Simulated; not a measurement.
## V_Si in SiC (F-43m), charge 0

How does the lattice of SiC (F-43m) respond to V_Si at charge 0, and which states lie at the filling edge? The model is a cell of 432 host atoms with 1 Si taken out.

Main program and level: unnamed code; plane-wave PAW DFT, PBEsol; relaxation and single points of a defect supercell.

## (1) The structure

The cell holds 431 atoms: 215 Si and 216 C. Its edges and angles: a = 18.485 Å, b = 18.485 Å, c = 18.485 Å, α = 60.0°, β = 60.0°, γ = 60.0°. It derives from SiC (space group F-43m). Nearest the centre at fractional (0.500, 0.500, 0.500): C188 at 1.89 Å, C248 at 1.89 Å, C258 at 1.89 Å, C259 at 1.89 Å, Si187 at 3.08 Å, Si199 at 3.08 Å, Si330 at 3.08 Å, Si318 at 3.08 Å.

Known beforehand: the electronic dielectric constant, 7.06, and the static one, 10.44, computed on the host (DFPT, PBEsol).

The cell's shortest repeat is 18.5 Å.

Spin is on, and the cell's moment is fixed at 2 μB.

## (2) Relaxing the atoms, PBEsol

Random displacements of about 0.04 Å break the site symmetry at the start, so that the relaxation can reach a distorted minimum if there is one. Forces are taken at the zone centre alone. The moment is locked at 2 μB to get this spin state; other moments, where tried, are runs of their own.

q0_M2.relax/input.yaml reads:

```yaml
crystal:
  lattice:
    - [0.0, 2.1784555, 2.1784555]
    - [2.1784555, 0.0, 2.1784555]
    - [2.1784555, 2.1784555, 0.0]
  atoms:
    - { symbol: Si, position: [0.0, 0.0, 0.0] }
    - { symbol: C, position: [0.25, 0.25, 0.25] }
  supercell: [6, 6, 6]
  defects: [{ vacancy: 258 }]
basis:
  ecutwfc: 420
  xc_grid: 2
hamiltonian:
  xc: pbesol
  pseudopotentials: { kind: paw, paw: { folder: soft_1 }, xc_functional: pbe }
kpoints:
  mp_grid: { grid: [1, 1, 1] }
magnetization:
  spin_polarized: true
  initial_magnetization: 2
  spin_locking: { lock_magnetization: hard }
scf:
  occupations: { method: fixed }
  max_iter: 100
output:
  forces: true
  charged_corrections:
    epsilon: 7.06
    static_epsilon: 10.44
    defect_position: [0.5, 0.5, 0.5]
relax:
  f_tol: 0.02
  max_steps: 60
  random_displacement: { amplitude: 0.04, seed: 8701 }
checkpoint:
  write: "../q0_M2.relax.run"
  compress: false
  write_wavefunctions: true
  write_every: 100000
```

Command:

```sh
$ dft run input.yaml --threads 32 --pin off --max-ram 84787MiB --backend cuda --events-out ev --progress --plain --runs-dir out --max-vram 78GiB
```

Numbers of over 12 decimals in the logs are rounded to 6 here.

Output:

```text
[... repeated set-up lines and file paths are left out, and long positions are rounded to six places ...]
Engine: dft, aarch64-unknown-linux-gnu
Pseudopotentials: kind: paw
Pseudopotential: Si, paw, valence charge 4, recommended cutoff 420 eV (normal), soft_1/Si.paw
Pseudopotential: C, paw, valence charge 4, recommended cutoff 420 eV (normal), soft_1/C.paw
Functional definition: PBEsol
  exchange = pbesol_x
  correlation = pbesol_c
[...]
Crystal: 431 atoms, lattice volume = 4466.114 Å³
Basis set: ecut = 420 eV, 87555 PW (Γ), exchange–correlation on 250×250×250 points (8 copies of the dense FFT grid, shifted against one another)
Bands: 1294, of which v1, the nominal top of the filled ones, is band 862 counted from 1 (861 counted from 0)
Symmetry: 1 space group operations
k-points: 1
Non-local potential: Si, projectors of the file, l = 0: 2, l = 1: 2, l = 2: 1
Non-local potential: C, projectors of the file, l = 0: 2, l = 1: 2, l = 2: 1
PAW form: soft (Blöchl's): semilocal exchange-correlation on the pseudo side does not see the compensation charge
PAW frozen core: Si, regenerated for the run's functional, and the local potential with it (the file was generated under x = pbe(κ = 0.804, μ = 0.219515), c = pbe(β = 0.066725))
PAW frozen core: C, regenerated for the run's functional, and the local potential with it (the file was generated under x = pbe(κ = 0.804, μ = 0.219515), c = pbe(β = 0.066725))
PAW one-centre angular grid: Si, 110 points (default); XC on 64 Gauss nodes
PAW one-centre angular grid: C, 110 points (default); XC on 64 Gauss nodes
Initial density: superposition of atomic densities (chi_scale 0.1, normalization cell)
Starting moments: Σ|m| = 2 μB on 431 of 431 sites
Initial wavefunctions: pseudopotential atomic-orbital guess
[...]
Functional: x = pbesol(κ = 0.804, μ = 0.123457), c = pbesol(β = 0.046)
SCF iter   1: F=—  HF=-187375.925231 eV  |Δ(HF+E_count)|=         —  Δρ=7.31e-2 (↑7.31e-2 ↓7.31e-2)  dr2=1.17e3  dr2_m=4.70e-1  M=2.000 μB ∫|m|=2.061 μB  Hψ=8664
preconditioner: auto → Resta (q_TF=auto, 2.328 Å⁻¹)  ε∞=4.2  [insulator: Δε(μ)=0.053 eV  Ē_g=12.919 eV  n_scr=940 (ndim 8)  ℏωp=23.1 eV  f_vac=0.000  ε∞_Penn≈4.2]
spin=Collinear: Resta preconditioning applied to the charge; magnetization (m = ρ↑ − ρ↓) channel mixes plain (no charge-response kernel on spin).
SCF iter   2: F=—  HF=-187111.482246 eV  |Δ(HF+E_count)|=    2.64e2  Δρ=4.09e-2 (↑4.09e-2 ↓4.07e-2)  dr2=3.56e2  dr2_m=2.83e-1  M=2.000 μB ∫|m|=2.059 μB  Hψ=4311
[...]
SCF iter  19: F=-186999.855684 eV  HF=-186999.855684 eV  |Δ(HF+E_count)|=   6.28e-7  Δρ=1.34e-6 (↑1.34e-6 ↓1.32e-6)  dr2=2.65e-7  dr2_m=3.60e-8  M=2.000 μB ∫|m|=2.599 μB  Hψ=5836
SCF 1 converged in 19 iterations: F = -186999.855684 eV  dr2 = 2.65e-7
  greatest PAW one-centre occupation: 0.683 electrons in one spin orbital (limit 2), on the C atom at site 187 (counted from 0), in its partial waves of l = 0
relax step   1: F+E_penalty+E_count = -186999.85568389 eV  Δ(F+E_penalty+E_count) = +0.000e0 eV  max|allowed force component| = 2.398e0 eV/Å  Δτ_max = 0.0000 Å  (19 SCF iters, dr2 threshold 1.00e-5 eV, accepted)
[... the SCF cycles and remarks between the steps are left out from here to the last step ...]
relax step   2: F+E_penalty+E_count = -187006.84675765 eV  Δ(F+E_penalty+E_count) = -6.991e0 eV  max|allowed force component| = 1.109e0 eV/Å  Δτ_max = 0.1494 Å  (9 SCF iters, dr2 threshold 1.00e-4 eV, accepted)
relax step   3: F+E_penalty+E_count = -187009.23503811 eV  Δ(F+E_penalty+E_count) = -2.388e0 eV  max|allowed force component| = 1.163e-1 eV/Å  Δτ_max = 0.0842 Å  (8 SCF iters, dr2 threshold 7.69e-5 eV, accepted)
relax step   4: F+E_penalty+E_count = -187009.24023228 eV  Δ(F+E_penalty+E_count) = -5.194e-3 eV  max|allowed force component| = 7.517e-2 eV/Å  Δτ_max = 0.0178 Å  (8 SCF iters, dr2 threshold 8.45e-7 eV, accepted)
relax step   5: F+E_penalty+E_count = -187009.24301025 eV  Δ(F+E_penalty+E_count) = -2.778e-3 eV  max|allowed force component| = 1.293e-2 eV/Å  Δτ_max = 0.0062 Å  (9 SCF iters, accepted)
[...]
SCF iter   1: F=—  HF=-187009.250971 eV  |Δ(HF+E_count)|=         —  Δρ=1.96e-5 (↑1.86e-5 ↓1.96e-5)  dr2=8.07e-5  dr2_m=1.02e-6  M=2.000 μB ∫|m|=2.927 μB  Hψ=5137
[...]
SCF iter   2: F=—  HF=-187009.243065 eV  |Δ(HF+E_count)|=   7.91e-3  Δρ=1.19e-5 (↑1.19e-5 ↓1.18e-5)  dr2=2.49e-5  dr2_m=4.98e-7  M=2.000 μB ∫|m|=2.928 μB  Hψ=3342
SCF iter   3: F=—  HF=-187009.243058 eV  |Δ(HF+E_count)|=   6.42e-6  Δρ=4.78e-6 (↑4.19e-6 ↓4.78e-6)  dr2=3.66e-6  dr2_m=1.10e-7  M=2.000 μB ∫|m|=2.927 μB  Hψ=3182
SCF iter   4: F=—  HF=-187009.243058 eV  |Δ(HF+E_count)|=   7.16e-7  Δρ=1.47e-6 (↑1.47e-6 ↓1.27e-6)  dr2=3.09e-7  dr2_m=1.78e-8  M=2.000 μB ∫|m|=2.927 μB  Hψ=3291
iter 5 did not close the SCF: its close was put off for a magnetic moment that had not settled (scf_convergence_deferred on its scf_iter line)
SCF iter   5: F=-187009.243058 eV  HF=-187009.243058 eV  |Δ(HF+E_count)|=   1.77e-8  Δρ=4.71e-7 (↑3.95e-7 ↓4.71e-7)  dr2=2.43e-8  dr2_m=3.94e-9  M=2.000 μB ∫|m|=2.927 μB  Hψ=6034
SCF iter   6: F=-187009.243058 eV  HF=-187009.243058 eV  |Δ(HF+E_count)|=   6.26e-9  Δρ=2.48e-7 (↑2.48e-7 ↓2.13e-7)  dr2=7.81e-9  dr2_m=1.20e-9  M=2.000 μB ∫|m|=2.927 μB  Hψ=6036
SCF 6 converged in 6 iterations: F = -187009.243058 eV  dr2 = 7.81e-9
relax step   6: F+E_penalty+E_count = -187009.24305761 eV  Δ(F+E_penalty+E_count) = -4.735e-5 eV  max|allowed force component| = 2.334e-3 eV/Å  Δτ_max = 0.0012 Å  (6 SCF iters, accepted)
[...]
NSCF: frozen V_eff on 1 k-points
the band table was solved once a step of the walk had ended and its energy, with any forces and stress, was formed, with the checks that follow a solve (14917 applications of the Hamiltonian). They found nothing against the state; [...]
SCF converged after 6 iterations
Stability checked in part: among states of this total moment the steps that led to this state did not find it unstable. No probe was made; neither looks for a lower state of another moment (fixed_total_moment; see scf.lower_state_search)
Magnetization: 2.0000 μB (863.0000 up, 861.0000 down)
Absolute magnetization: 2.9341 μB (∫|ρ↑−ρ↓|, with the PAW one-centre terms)
Spin contamination: 0.1851 ħ² per cell (⟨S²⟩ above its minimum at these occupations)
Per-site moments (μB) at R_I (Å): [(2.4024194551223365e-7, 0.778206), (-9.930091332784274e-7, 0.778206), (2.2935767157124854e-6, 0.778189), [... 6 left out ...]
Free energy (F): -187009.243058 eV
Harris-Foulkes:  -187009.243058 eV  (|F-HF|=4.69e-9)
Internal energy: -187009.243058 eV  (E = F + TS)
E sigma→0 (E₀):  -187009.243058 eV
Fermi energy:    9.729047 (↑ 9.729047, ↓ 9.367397) eV
--- Per-component energies (eV) ---
  E_band       = 5988.730873
  E_kinetic    = 28669.628054
  E_local      = -20763.733896  (includes V_loc(G=0)·N_el)
  E_nonlocal   = 9781.285344
  E_hartree    = 6862.599938
  E_xc         = -22572.703237
  E_vxc        = -23377.757779  (∫ρ·V_xc dr)
  E_paw        = -127785.836524  (= ΣΔE_a)
  E_vpaw       = -2045.901507  (= ΣTr[D̂ρ^β])
  E_aug_tail   = 0.010456  (compensation charges beyond the density's cutoff)
  E_ewald      = -61211.836449
  E_core_change = 11.343256  (= ΣΔE_core)
  E_smearing   = -0.000000  (= −TS)
  E_closure    = -0.000000  (closes the sum)
  Σ components = -187009.243058   (vs F -187009.243058, Δ=0.00e0)
--- Forces (eV/Å), atoms counted from 1 ---
  atom   1  Si    -0.00016262    -0.00010048     0.00010450
  atom   2  C     -0.00007184     0.00006033    -0.00007716
  [... 4 atoms left out ...]
  [... 425 more lines of this table ...]
  max |Σ_I F_I| component: 4.81e-5 eV/Å
--- Band table (eV) ---
  k-point 0 ↑: bands = ["-6.0468", "-5.5197", "-5.5175", "-5.5175", "-5.5158", "-5.5089", "-5.5089", "-5.5088", "-5.4587", "-5.3337", [... rest cut ...]
  k-point 0 ↓: bands = ["-6.0440", "-5.5208", "-5.5165", "-5.5165", "-5.5153", "-5.5085", "-5.5034", "-5.5034", "-5.4518", "-5.3327", [... rest cut ...]
--- Relaxed structure (6 steps of the walk, 6 accepted, 0 SCFs on fresh bases) ---
  F+E_penalty+E_count = -187009.24305761 eV   max|allowed force component| = 2.334e-3 eV/Å
  atoms:
    - { symbol: Si, position: [0.000120, -7.306638029791587e-5, -7.657004507509378e-5] }
    - { symbol: C, position: [0.041785, 0.041593, 0.041589] }
    [... 4 atoms left out ...]
  [... 425 more lines of this table ...]
```

It took 31 s on 1 × NVIDIA GB200 with 32 threads of Arm Neoverse V2, shared host; peak memory 6.8 GiB; 2 min of CPU time.

The steps of the relaxation:

```csv
step,energy less that of the first step (eV),largest force component (eV/Å)
1,0.0000,2.3978
2,-6.9911,1.1094
3,-9.3794,0.1163
4,-9.3845,0.0752
5,-9.3873,0.0129
6,-9.3874,0.0023
```

The atoms that moved most (Å, from the sites as typed, ahead of the random displacement, the mean shift of all atoms taken out):

| atom | dx | dy | dz | length |
| --- | --- | --- | --- | --- |
| C258 | -0.100 | -0.100 | 0.119 | 0.185 |
| C248 | -0.100 | 0.119 | -0.100 | 0.185 |
| C188 | 0.119 | -0.100 | -0.100 | 0.185 |
| C259 | 0.097 | 0.098 | 0.098 | 0.169 |
| Si330 | -0.034 | -0.004 | -0.004 | 0.034 |
| Si260 | -0.004 | -0.004 | -0.034 | 0.034 |
| Si270 | -0.004 | -0.034 | -0.004 | 0.034 |
| C128 | 0.013 | -0.012 | 0.001 | 0.018 |

The largest force component ends at 0.0023 eV/Å, within the tolerance of 0.02 eV/Å. The energy fell by 9.39 eV, counted from the randomly displaced start.

Neighbours of the ideal centre at the end:

```
 atom  distance (Å)
 C259         2.055
 C188         2.069
 C248         2.072
 C258         2.072
Si187         3.070
Si247         3.072
Si257         3.072
Si260         3.074
Si270         3.074
Si330         3.076
Si189         3.085
Si199         3.085
Si268         3.086
Si249         3.086
Si318         3.088
Si328         3.088
```

## (3) Single point

q0_M2.gamma/input.yaml reads:

```yaml
crystal:
  checkpoint: "../q0_M2.relax.run"
  host: checkpoint
basis:
  ecutwfc: 420
  xc_grid: 2
hamiltonian:
  xc: pbesol
  pseudopotentials: { kind: paw, paw: { folder: soft_1 }, xc_functional: pbe }
kpoints:
  mp_grid: { grid: [1, 1, 1] }
magnetization:
  spin_polarized: true
  initial_magnetization: 2
  spin_locking: { lock_magnetization: hard }
scf:
  occupations: { method: fixed }
  max_iter: 100
output:
  forces: true
  charged_corrections:
    epsilon: 7.06
    static_epsilon: 10.44
    defect_position: [0.5, 0.5, 0.5]
  eigenvalues: true
checkpoint:
  read: "../q0_M2.relax.run"
  write: "../q0_M2.gamma.run"
  compress: false
  write_wavefunctions: false
  write_every: 100000
```

Output:

```text
[...]
Warning: the atoms were moved onto the symmetric positions of the space group found under crystal.symmetry.tolerance 1.0e-5 (fractional; [...]
Warning: checkpoint.read: the run can stay near the saved state's solution: 216 site(s) moved relative to the saved geometry (max |Δs| = 4.142e-6 fractional); [...]
crystal.checkpoint: the structure is that of <dir>, a `relax` run, at its step 6: its result, under pbesol at a charge of 0 e; 431 atoms read, 0 with a starting moment; crystal.structure_sha256 for this input is
[...]
device memory: the entry about to start is reckoned to put 27.1 GiB on a device that reports 168.9 GiB free (of which the cap on the GPU budget leaves the run 78.0 GiB)
GPU FFT provider: cuFFT
GPU libraries: cuBLAS 13.8.1, cuFFT 12.4.0, cuSOLVER 12.3.2
GPU matrix products: emulated (plane waves: as basis.precision tells), large ones in fixed point in workspaces of 1.00 GiB
Crystal: 431 atoms, lattice volume = 4466.114 Å³
Basis set: ecut = 420 eV, 87555 PW (Γ), exchange–correlation on 250×250×250 points (8 copies of the dense FFT grid, shifted against one another)
Bands: 1294, of which v1, the nominal top of the filled ones, is band 862 counted from 1 (861 counted from 0)
Symmetry: 6 space group operations
[...]
k-points: 1
[...]
Starting moments: Σ|m| = 2 μB on 431 of 431 sites; this step starts from the density that it was given
[...]
GPU buffer pool allocated for 1953125 grid points (all kernels)
GPU transforms: local potential and band sums: pruned to the plane-wave sphere, on 125×125×125
[...]
iter 1 solved again at ethr=4.87e-8 eV; its pass at ethr=3.10e-3 eV (dr2=8.39e-4 eV) is discarded
SCF iter   1: F=—  HF=-187009.250948 eV  |Δ(HF+E_count)|=         —  Δρ=6.35e-7 (↑6.25e-7 ↓6.35e-7)  dr2=1.02e-8  dr2_m=1.43e-8  M=2.000 μB ∫|m|=2.927 μB  Hψ=16986
eigensolver tolerance schedule: the retry pair's looser diagonalisation over-reported the residual by 82435.01 of it (diagonalisation noise at an unbounded share of the residual, at the tolerance the schedule requests for it); [...]
[...]
SCF iter   2: F=—  HF=-187009.243058 eV  |Δ(HF+E_count)|=   7.89e-3  Δρ=4.40e-7 (↑4.33e-7 ↓4.40e-7)  dr2=2.31e-9  dr2_m=7.36e-9  M=2.000 μB ∫|m|=2.927 μB  Hψ=19806
[...]
SCF iter   4: F=-187009.243058 eV  HF=-187009.243058 eV  |Δ(HF+E_count)|=   5.03e-9  Δρ=8.54e-8 (↑8.10e-8 ↓8.54e-8)  dr2=7.37e-10  dr2_m=1.32e-10  M=2.000 μB ∫|m|=2.927 μB  Hψ=4245
SCF 1 converged in 4 iterations: F = -187009.243058 eV  dr2 = 7.37e-10
[...]
SCF converged after 4 iterations
Magnetization: 2.0000 μB (863.0000 up, 861.0000 down)
Absolute magnetization: 2.9340 μB (∫|ρ↑−ρ↓|, with the PAW one-centre terms)
[...]
Per-site moments (μB) at R_I (Å): [(2.404043397018217e-7, 0.778206), (-9.937140475104036e-7, 0.778206), (2.292894337494839e-6, 0.778187), [... 6 left out ...]
Free energy (F): -187009.243058 eV
[...]
Internal energy: -187009.243058 eV  (E = F + TS)
E sigma→0 (E₀):  -187009.243058 eV
Fermi energy:    9.729045 (↑ 9.729045, ↓ 9.367395) eV
[...]
--- Forces (eV/Å), atoms counted from 1 ---
  atom   1  Si    -0.00005281    -0.00005281    -0.00005281
  atom   2  C     -0.00002925    -0.00002925    -0.00002925
  [... 4 atoms left out ...]
  [... 425 more lines of this table ...]
  max |Σ_I F_I| component: 3.02e-6 eV/Å
--- Band table (eV) ---
[...]
```

Elapsed: 6.7 s, on 1 × NVIDIA GB200 with 32 threads; peak memory 2 GiB; 18 s of CPU time.

In the SCF lines HF is the Harris–Foulkes energy and dr2 the Hartree energy of the density residual, in eV; the loop may stop once dr2 is under the threshold and the program's other checks hold. Hψ counts applications of the Hamiltonian.

The largest moments in the atoms' spheres: C188 0.32, C258 0.32, C248 0.32, C259 -0.14, C307 0.03, C327 0.03 μB.

(Continued in part 2 of 2.)

[Logs are printed without paths, hosts, clocks, repeated set-up lines and the standing remarks that a program may print on its own settings, such as how far it seeks lower states.]

[Hosts, paths, dates, database ids (printed as entryN), source tags and the programs' standing remarks are cut or masked in the printed files.]

[A defect's name tells the site on which it was built; relaxed atoms can leave that site.]

[For some hosts the program warned that the k-mesh of the response run may be too coarse for force constants and the static dielectric constant; such warnings are not shown here.]
